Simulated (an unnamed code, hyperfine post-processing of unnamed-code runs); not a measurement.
# Hyperfine shifts in LiFeSiO4 from spin-polarised DFT, part 2 of 2

Aim: the shifts that the unpaired electrons of Fe give to the NMR lines of 7Li, 29Si and 17O in LiFeSiO4 at 320 K.

DFT, PBEsol+U, plane-wave PAW, default files, collinear spin, scalar-relativistic.

So far. Step 2 (The ferromagnetic state): Spin density in the ac plane of the conventional cell at fractional y = 0.250, with atoms of Si and O and Li within 0.2 Å of it.

In doubt: where a d or f shell is part filled, a hybrid can land on a higher state (unnamed code), so the values of those runs are not to be relied on.

**3. Reversing single moments**

Above the ordering point the moments are not free: their couplings set the Weiss constant, which scales every shift. Reversing one ion measures these couplings, and shows at once how much of each shift that ion sends.

Input file input.yaml:

```yaml
crystal:
  lattice:
    - [-2.8035182277, 2.9595604308, 3.970422]
    - [2.8035182277, -2.9595604308, 3.970422]
    - [2.8035182277, 2.9595604308, -3.970422]
  atoms:
    - { symbol: Fe, position: [0.5, 0.0, 0.5], spin: -3.9 }
    - { symbol: Fe, position: [0.0, 0.0, 0.0], spin: 3.9 }
    - { symbol: Si, position: [0.6164622504, 0.3664622504, 0.25] }
    - { symbol: Si, position: [0.3835377496, 0.6335377496, 0.75] }
    - { symbol: O, position: [0.7438648455, 0.25164543, 0.0077805846] }
    - { symbol: O, position: [0.7438648455, 0.7360842609, 0.4922194154] }
    - { symbol: O, position: [0.2561351545, 0.2639157391, 0.5077805846] }
    - { symbol: O, position: [0.2561351545, 0.74835457, 0.9922194154] }
    - { symbol: O, position: [0.2693979875, 0.2506156145, 0.018782373] }
    - { symbol: O, position: [0.7318332414, 0.2506156145, 0.481217627] }
    - { symbol: O, position: [0.2681667586, 0.7493843855, 0.518782373] }
    - { symbol: O, position: [0.7306020125, 0.7493843855, 0.981217627] }
    - { symbol: Li, position: [0.0, 0.0, 0.5] }
    - { symbol: Li, position: [0.0, 0.5, 0.0] }
magnetization:
  spin_polarized: true
kpoints:
  mp_grid: { grid: [5, 5, 5] }
scf:
  lower_state_search: "off"
  occupations: { method: fermi_dirac, width: 0.02 }
hamiltonian:
  xc: pbesol
  hubbard: [{ species: Fe, l: d, u_eff: 4 }]
output:
  efg:
    contact_densities: true
    quadrupole_moments_barn: { O: -0.02558, Li: -0.0401 }
  forces: false
```

The run is started by

```console
> dft run input.yaml --threads 4 --pin off --max-ram 8192MiB --backend cpu --events-out ev --progress --plain --runs-dir out
```

The log of the run:

```text
[a pick of lines, long numbers rounded; other set-up, energy and force rows are left out]
[...]
atom   1  Fe V_zz =    -6.522125   η = 0.6499   by run symmetry: allowed
[...]
atom   2  Fe V_zz =    -6.521950   η = 0.6498   by run symmetry: allowed
[...]
atom   3  Si V_zz =    -1.211933   η = 0.9520   by run symmetry: allowed
[...]
atom   4  Si V_zz =    -1.211933   η = 0.9520   by run symmetry: allowed
[...]
atom   5  O  V_zz =    +7.239966   η = 0.7595   by run symmetry: allowed   C_q = -4.4781 MHz
[...]
atom   6  O  V_zz =    +7.239966   η = 0.7595   by run symmetry: allowed   C_q = -4.4781 MHz
[...]
atom   7  O  V_zz =    +7.239966   η = 0.7595   by run symmetry: allowed   C_q = -4.4781 MHz
[...]
atom   8  O  V_zz =    +7.239966   η = 0.7595   by run symmetry: allowed   C_q = -4.4781 MHz
[...]
atom   9  O  V_zz =    +7.689817   η = 0.4334   by run symmetry: allowed   C_q = -4.7563 MHz
[...]
atom  10  O  V_zz =    +7.689715   η = 0.4334   by run symmetry: allowed   C_q = -4.7563 MHz
[...]
atom  11  O  V_zz =    +7.689715   η = 0.4334   by run symmetry: allowed   C_q = -4.7563 MHz
[...]
atom  12  O  V_zz =    +7.689817   η = 0.4334   by run symmetry: allowed   C_q = -4.7563 MHz
[...]
atom  13  Li V_zz =    +0.230507   η = 0.0980   by run symmetry: allowed   C_q = -0.2235 MHz
[...]
atom  14  Li V_zz =    +0.230507   η = 0.0980   by run symmetry: allowed   C_q = -0.2235 MHz
[...]
Occupation matrices written to <dir>
```

The job ended after 12 s (4 threads of Intel Xeon Platinum 8488C (Sapphire Rapids), shared host; peak memory 1.1 GiB; 41 s of CPU time).

The parallel state has -15038.9624 eV at zero smearing. Each flip reverses one ion with all its periodic images. It gives an energy and, by half the change of the contact field, the share of that set of ions in each shift at 320 K (ppm; atoms of one site can get unlike shares):

| atom reversed | energy (eV) | change (meV) | Li | Si | O(1) | O(2) |
| --- | --- | --- | --- | --- | --- | --- |
| Fe1 | -15038.9731 | -10.7 | 7.3 | 7370 | 22800 | 44 / 24200 |

In mean-field theory Θ = ΔE (S + 1) / (6 S k_B): Θ = -29 K. Couplings between an ion and its own images are missing, but in this cell they lie beyond the nearest magnetic neighbours. Θ = 0 is used for the shifts.

**4. Other levels of theory**

Spin transfer to the ligands hangs on how far the functional delocalises the open shell, so other levels show how much the fields depend on it.

Contact fields (T) with all moments parallel; times on 4 threads of Intel Xeon Platinum 8488C (Sapphire Rapids), shared host. B3LYP ran on a 4×4×4 mesh, against 5×5×5 for the first row.

| level | moment (μB) | time | Li | Si | O(1) | O(2) |
| --- | --- | --- | --- | --- | --- | --- |
| PBEsol +U Fe 4 eV | 10.00 | 12 s | 0.00298 | 3.01 | 9.29 | 4.95 |
| PBEsol (gap closed) | 9.19 | 7.7 s | 0.0282 | 3.03 | 10.3 | 4.98 |
| PBEsol +U Fe 3 eV | 10.00 | 7.6 s | 0.00699 | 3.10 | 9.58 | 5.12 |
| B3LYP (in doubt) | 10.00 | 89 s | -0.0511 | 2.50 | 10.8 | 5.93 |

**5. Scaling to the paramagnet**

The shift is δ = B · g μB (S + 1) / (3 k_B (T − Θ)) with g = 2; at 320 K and Θ = 0 K one tesla gives 4898 ppm. The anisotropy is a sum over point dipoles on the Fe ions, scaled alike; on atoms bound to Fe, spin in their own p shell adds an anisotropy that this leaves out.

| site | nucleus | δ_iso (ppm) | with the calculated Θ | reduced anisotropy (ppm) | asymmetry |
| --- | --- | --- | --- | --- | --- |
| Li | 7Li | 15 | 13 | 3880 | 0.69 |
| Si | 29Si | 14700 | 13500 | -1070 | 0.76 |
| O(1) | 17O | 45500 | 41700 | -4730 | 0.04 |
| O(2) | 17O | 24300 | 22200 | 5350 | 0.03 |

The reduced anisotropy is δ_zz − δ_iso, with zz the principal value farthest from δ_iso. The Weiss constant adds its own doubt: exchange couplings from semilocal functionals with a U can miss even their sign, and a Θ lower by 100 K would lower every shift by 24 %.

7Li MAS at 4.7 T (77.8 MHz), 62.5 kHz, 320 K; contact and dipolar shift alone, no orbital or quadrupolar part; lines under 1.5 % of the strongest are left out. NMR lines, with heights relative to the strongest:

| position (ppm) | label | intensity |
| --- | --- | --- |
| -4003.3 | Li -5 | 4.8 |
| -3199.7 | Li -4 | 19 |
| -2396.2 | Li -3 | 48 |
| -1592.6 | Li -2 | 86 |
| -789.0 | Li -1 | 100 |
| 14.6 | Li centre | 85 |
| 818.2 | Li +1 | 56 |
| 1621.7 | Li +2 | 56 |
| 2425.3 | Li +3 | 57 |
| 3228.9 | Li +4 | 27 |
| 4032.5 | Li +5 | 11 |
| 4836.1 | Li +6 | 2.9 |

**6. Results**

| Property | Result |
| --- | --- |
| spin of Fe | 2.50 |
| Weiss constant, mean field (rough, not used) | -29 K |
| 7Li contact shift at 320 K, Θ = 0 K | 15 ppm |
| 29Si contact shift at 320 K, Θ = 0 K | 14700 ppm |
| 17O contact shift at 320 K, Θ = 0 K | 45500, 24300 ppm |

**Reading.** At 320 K the Fe moments shift 7Li on Li by 15 ppm, 29Si on Si by 14700 ppm, 17O on O(1) by 45500 ppm and 17O on O(2) by 24300 ppm, scaled with a pure Curie law. No measured Weiss constant is at hand, and the one from single flips is too rough to scale with, so the shifts are given for a pure Curie law; each 30 K of Θ would move them by about 9 %. The calculated Θ of -29 K would multiply them by 0.92. Over the levels shown that keep the moment and carry no mark, the field at Li runs from 0.00298 T (PBEsol +U Fe 4 eV) to 0.00699 T (PBEsol +U Fe 3 eV). Some levels end with another total moment, so their fields belong to another state. 2 further runs of this session (trial settings, or flips that did not finish) are not shown. All this holds only well above the ordering temperature and the strongest exchange, neither of which is computed. The orbital (chemical) shift and the pseudocontact shift from g anisotropy are not included. For anions bound to the magnetic ion the point-dipole anisotropy lacks the spin in their own p orbitals, and their lines are broad and relax fast. On O(2) total and valence fields differ by over a quarter of the total (by up to 0.33 times the total); that core part hangs on the functional and on the program's treatment of the cores, and where it exceeds the total neither size nor sign of the shift is settled. The dipole sum is for a spherical crystallite; bulk susceptibility, which broadens real lines, and quadrupolar couplings are left out.

[Logs are printed without paths, hosts, clocks, repeated set-up lines and the standing remarks that a program may print on its own settings, such as how far it seeks lower states.]

[Hosts, paths, dates, database ids (printed as entryN), source tags and the programs' standing remarks are cut or masked in the printed files.]
